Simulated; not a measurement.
# Glassy nearly rigid 77ZrO2-23SiO2 (mol %) at 1800 K (90 atoms): from LDA to hybrid functionals

Aim: see how levels and forces of glassy nearly rigid 77ZrO2-23SiO2 (mol %) at 1800 K (90 atoms) change from semilocal to hybrid functionals, and at what cost.

Main program and level: unnamed code; Kohn-Sham DFT, PBE, PAW (set soft_2), plane waves.

Report form: the programs' logs are mostly left out.

## Step 1: Set-up

The cell holds 90 atoms: 23 Zr, 7 Si and 60 O. Cell: a = 10.716 Å, b = 10.716 Å, c = 10.716 Å, α = 90.0°, β = 90.0°, γ = 90.0°. 90 atoms (23 Zr, 7 Si, 60 O) placed at random at 4.39 g/cm³, melted at 4000 K for 10 ps at fixed volume with the Morse and Coulomb pair potential with partial charges (Pedone, Malavasi, Menziani, Cormack and Segre, J. Phys. Chem. B 110, 11780 (2006)). Snapshot at the end of a hold of 10 ps at 1800 K and fixed volume.

Before any run, some limits are plain. The network of bonds at the start is that of the classical potential that made the cell, and needn't be the one that DFT or experiment would give. The Brillouin zone is sampled at Γ only, in a cell whose shortest periodic width is 11 Å.

## Step 2: Plane-wave single point

The first run fixes the reference, at a cutoff of 420 eV.

Contents of input.yaml:

```yaml
crystal:
  lattice:
    - [10.716, 0.0, 0.0]
    - [0.0, 10.716, 0.0]
    - [0.0, 0.0, 10.716]
  atoms:
    - { symbol: Zr, position: [0.1858, 0.81796, 0.3322] }
    - { symbol: Zr, position: [0.01229, 0.33872, 0.40934] }
    - { symbol: Zr, position: [0.25432, 0.6642, 0.64631] }
    - { symbol: Zr, position: [0.45949, 0.78465, 0.41998] }
    - { symbol: Zr, position: [0.12554, 0.10786, 0.22727] }
    - { symbol: Zr, position: [0.67132, 0.73114, 0.63706] }
    - { symbol: Zr, position: [0.45071, 0.73578, 0.85067] }
    - { symbol: Zr, position: [0.98048, 0.50038, 0.71602] }
[... 78 atom lines left out ...]
    - { symbol: O, position: [0.28109, 0.07755, 0.55894] }
    - { symbol: O, position: [0.59916, 0.6217, 0.81127] }
    - { symbol: O, position: [0.39924, 0.10625, 0.78965] }
    - { symbol: O, position: [0.12908, 0.1523, 0.83241] }
kpoints:
  mp_grid: { grid: [1, 1, 1] }
hamiltonian:
  xc: pbe
scf:
  occupations: { method: fermi_dirac, width: 0.155 }
output:
  forces: true
  stress: true
  populations: true
  dos:
    method: { smearing: { sigma: 0.08 } }
    de: 0.1
    projected: { site_lists: { O: [O], Si: [Si], Zr: [Zr] } }
  eigenvalues: true
  write_density: true
  write_potential: true
  volumetric_format: npy
```

On the command line:

```
$ dft run input.yaml --threads 4 --pin off --max-ram 8192MiB --backend cpu --events-out ev --progress --plain --runs-dir out
```

Elapsed: 26 s, on 4 threads of Arm Neoverse V2, shared host; peak memory 1.7 GiB; 99 s of CPU time.

The run gave:

```yaml
free_energy: -134839.3322 eV
free_energy_per_atom: -1498.2148 eV/atom
scf_cycles: 11
pressure: -1.812 GPa
r_m_s_force_component: 1.891 eV/Å
longest_force: 10.06 eV/Å
fermi_energy: 8.8 eV
spacing_of_highest_filled_and_lowest_empty_level: 2.667 eV
spilling_of_the_projection: 0.006088
```

The r.m.s. force component of 1.9 eV/Å and the pressure of -1.8 GPa set the scale for the differences below.

## Step 3: Functional HSE06

HSE06 mixes in a quarter of exact exchange at short range, which counters self-interaction, at a higher cost.

This step: Kohn-Sham DFT, HSE06, PAW (set soft_2), plane waves.

input.yaml, as its differences from that of step 2:

```diff
@@ -10,3 +10,3 @@
 hamiltonian:
-  xc: pbe
+  xc: hse06
 scf:
@@ -22,4 +22 @@
   eigenvalues: true
-  write_density: true
-  write_potential: true
-  volumetric_format: npy
```

It took 7 min on 4 threads; peak memory 4.5 GiB.

The program notes that the exchange threshold is loose for the stress and the SCF threshold is loose for the stress.

Forces differ from the reference by 176 meV/Å r.m.s., 9.3 % of their size; the pressure by -5.2 GPa and the gap by +1.5 eV. It took 7 min and 20 cycles; the reference's time can't be set against it, since the two runs asked for unlike analyses.

The run gave:

```
free energy                                      : -134887.0131 eV
free energy per atom                             : -1498.7446 eV/atom
SCF cycles                                       : 20
pressure                                         : -7.03 GPa
r.m.s. force component                           : 1.932 eV/Å
longest force                                    : 10.27 eV/Å
Fermi energy                                     : 8.527 eV
gap (highest filled to lowest empty level) : 4.138 eV
spilling of the projection                       : 0.006646
```

Length of the force by element and coordination:

```csv
element,coordination,atoms,mean length of the force (eV/Å),spread,least,most
O,all,60,2.23,1.59,0.563,7.17
O,2,15,2.88,1.63,0.633,6.43
O,3,41,2.02,1.59,0.563,7.17
O,4,4,2.07,0.264,1.63,2.35
Si,all,7,6.60,2.17,3.28,10.3
Zr,all,23,2.95,0.908,1.21,4.76
Zr,5,2,4.12,0.538,3.58,4.65
Zr,6,17,2.97,0.797,1.21,4.76
Zr,7,3,2.53,0.819,1.44,3.42
Zr,8,1,1.42,0,1.42,1.42
```

Löwdin charges by element and coordination (they lack the spilled electrons, 0.049 e an atom on average):

```
element  coordination  atoms  mean charge (e)  spread   least    most
      O           all     60           -0.763  0.0456  -0.846  -0.679
      O             2     15           -0.770  0.0491  -0.835  -0.692
      O             3     41           -0.760  0.0438  -0.846  -0.679
      O             4      4           -0.763  0.0479  -0.821  -0.712
     Si           all      7             1.73  0.0311    1.66    1.77
     Zr           all     23             1.65  0.0594    1.53    1.75
     Zr             5      2             1.68  0.0317    1.64    1.71
     Zr             6     17             1.65  0.0674    1.53    1.75
     Zr             7      3             1.66  0.0043    1.66    1.67
     Zr             8      1             1.68       0    1.68    1.68
```

Density of states as counts of states in windows of 1 eV (from the Fermi level), total and the larger projections:

```csv
from (eV),to (eV),total,O p,Zr d
-14,-12,0.0,0.0,0.0
-12,-11,0.7,0.5,0.0
-11,-10,6.8,4.6,0.5
-10,-9,4.5,3.1,0.3
-9,-8,20.7,15.2,2.4
-8,-7,38.2,28.3,5.9
-7,-6,58.9,45.2,10.0
-6,-5,68.1,56.1,8.5
-5,-4,69.3,60.3,5.8
-4,-3,60.8,55.2,3.5
-3,-2,31.8,29.6,1.4
-2,-1,0.2,0.2,0.0
-1,1,0.0,0.0,0.0
1,2,0.5,0.0,0.4
2,3,41.2,4.0,34.0
3,4,52.3,6.0,41.7
4,5,48.0,7.0,34.4
```

The curve was stored every 0.10 eV, coarse against its broadening of 0.08 eV, so these counts are rough.

Between -26 and -14 eV lie 120 more states.

The stored curve holds about 480 of the 664 electrons; the rest, give or take the few that broadening carries across the Fermi level, lie in deeper levels below its range.

The levels nearest the highest filled one (over half full), pooled over k-points and spins:

```
level less the highest filled one (eV)  occupation
                                -0.418           2
                                -0.360           2
                                -0.268           2
                                -0.143           2
                               -0.0127           2
                                     0           2
                                  4.14           0
                                  4.18           0
                                  4.25           0
                                  4.28           0
                                  4.38           0
                                  4.42           0
```

## Step 4: Functional r2SCAN (500 eV)

The meta-GGA r2SCAN uses the kinetic energy density as well as the density and its gradient. Besides, the cutoff goes from 420 to 500 eV.

This step: Kohn-Sham DFT, r2SCAN, PAW (set soft_2), plane waves.

input.yaml, as its differences from that of step 3:

```diff
@@ -10,3 +10,3 @@
 hamiltonian:
-  xc: hse06
+  xc: r2scan
 scf:
```

Elapsed: 56 s, on 4 threads; peak memory 3.5 GiB; 3.6 min of CPU time.

Forces differ from the reference by 126 meV/Å r.m.s., 6.7 % of their size; the pressure by -3.7 GPa and the gap by +0.41 eV. It took 56 s and 11 cycles; the reference's time can't be set against it, since the two runs asked for unlike analyses.

## Step 5: Functional LDA

LDA has no gradient correction and tends to overbind.

This step: Kohn-Sham DFT, LDA, PAW (set soft_2), plane waves.

input.yaml, as its differences from that of step 4:

```diff
@@ -10,3 +10,3 @@
 hamiltonian:
-  xc: r2scan
+  xc: lda
 scf:
```

It took 25 s on 4 threads; peak memory 1.6 GiB.

Forces differ from the reference by 134 meV/Å r.m.s., 7.1 % of their size; the pressure by -8.8 GPa and the gap by -0.062 eV.

## Step 6: Functional PBE0

PBE0 mixes in a quarter of exact exchange at all ranges.

This step: Kohn-Sham DFT, PBE0, PAW (set soft_2), plane waves.

input.yaml, as its differences from that of step 5:

```diff
@@ -10,3 +10,3 @@
 hamiltonian:
-  xc: lda
+  xc: pbe0
 scf:
```

It took 8 min on 4 threads; peak memory 4.6 GiB; 31 min of CPU time.

Forces differ from the reference by 177 meV/Å r.m.s., 9.4 % of their size; the pressure by -5.2 GPa and the gap by +2.2 eV. It took 8 min and 21 cycles; the reference's time can't be set against it, since the two runs asked for unlike analyses.

## Step 7: Functional PBEsol

PBEsol restores the gradient expansion of exchange for slowly varying densities and usually gives shorter bonds in solids than PBE.

This step: Kohn-Sham DFT, PBEsol, PAW (set soft_2), plane waves.

input.yaml, as its differences from that of step 6:

```diff
@@ -10,3 +10,3 @@
 hamiltonian:
-  xc: pbe0
+  xc: pbesol
 scf:
```

Run time: 27 s. Hardware: 4 threads; peak memory 1.7 GiB; 1.8 min of CPU time.

Forces differ from the reference by 66 meV/Å r.m.s., 3.5 % of their size; the pressure by -4.6 GPa and the gap by -0.029 eV.

## Step 8: Functional B3LYP

B3LYP mixes in a fifth of exact exchange at all ranges, with LYP correlation.

This step: Kohn-Sham DFT, B3LYP, PAW (set soft_2), plane waves.

input.yaml, as its differences from that of step 7:

```diff
@@ -10,3 +10,3 @@
 hamiltonian:
-  xc: pbesol
+  xc: b3lyp
 scf:
```

It took 7.2 min on 4 threads; peak memory 4.5 GiB; 28 min of CPU time.

Forces differ from the reference by 173 meV/Å r.m.s., 9.2 % of their size; the pressure by -1.2 GPa and the gap by +1.8 eV. It took 7.2 min and 21 cycles; the reference's time can't be set against it, since the two runs asked for unlike analyses.

## Step 9: Other settings

Changed here: scf.algorithm = "direct_min", scf.occupations.method = "tetrahedron" and scf.occupations.width removed.

This step: Kohn-Sham DFT, PBE, PAW (set soft_2), plane waves.

input.yaml, the sections that differ from step 8:

```yaml
hamiltonian:
  xc: pbe
scf:
  occupations: { method: tetrahedron }
  algorithm: direct_min
output:
  forces: true
  stress: true
  populations: intrinsic
  dos:
    method: { smearing: { sigma: 0.1 } }
    de: 0.1
    projected: { site_lists: { O: [O], Si: [Si], Zr: [Zr] } }
  eigenvalues: true
# crystal, kpoints: as in step 8
```

Run time: 1.9 min. Hardware: 4 threads; peak memory 2 GiB.

Notices of the run: tetrahedra set aside.

The program set the tetrahedra aside and kept another filling, so they aren't tested. Forces differ from the reference by 0.27 meV/Å r.m.s., 0.014 % of their size. It took 1.9 min and 9 cycles; the reference's time can't be set against it, since the two runs asked for unlike analyses.

## Step 10: All settings compared

Differences are against the plane-wave reference (Kohn-Sham DFT, PBE, PAW (set soft_2), plane waves), whose r.m.s. force component is 1.89 eV/Å. Energies are set beside the reference only for runs with its functional, potentials and electron count. Times are for 4 threads of Arm Neoverse V2, shared host. The reference's time includes grids, which some other runs skip.

```
                                                                                                   run  Δ force, r.m.s. (meV/Å)  share of r.m.s. force (%)  Δ energy (meV/atom)  Δ pressure (GPa)  Δ gap (eV)  cycles     time  host memory (GiB)
                                                                                             reference                        -                          -                    -                 -           -      11     26 s                1.7
                                                                                      functional HSE06                      176                       9.30                    -             -5.22        1.47      20    7 min                4.5
                                                                            functional r2SCAN (500 eV)                      126                       6.68                    -             -3.70       0.410      11     56 s                3.5
                                                                                        functional LDA                      134                       7.10                    -             -8.76     -0.0617      12     25 s                1.6
                                                                                       functional PBE0                      177                       9.36                    -             -5.25        2.24      21    8 min                4.6
                                                                                     functional PBEsol                     66.3                       3.51                    -             -4.58     -0.0287      12     27 s                1.7
                                                                                      functional B3LYP                      173                       9.17                    -             -1.25        1.79      21  7.2 min                4.5
scf.algorithm = "direct_min", scf.occupations.method = "tetrahedron" and scf.occupations.width removed                    0.267                     0.0141                0.004           -6.0e-4     -7.0e-4       9  1.9 min                2.0
```

(Continued in part 2 of 2.)

[Logs are printed without paths, hosts, clocks, repeated set-up lines and the standing remarks that a program may print on its own settings, such as how far it seeks lower states.]

[Hosts, paths, dates, database ids (printed as entryN), source tags and the programs' standing remarks are cut or masked in the printed files.]
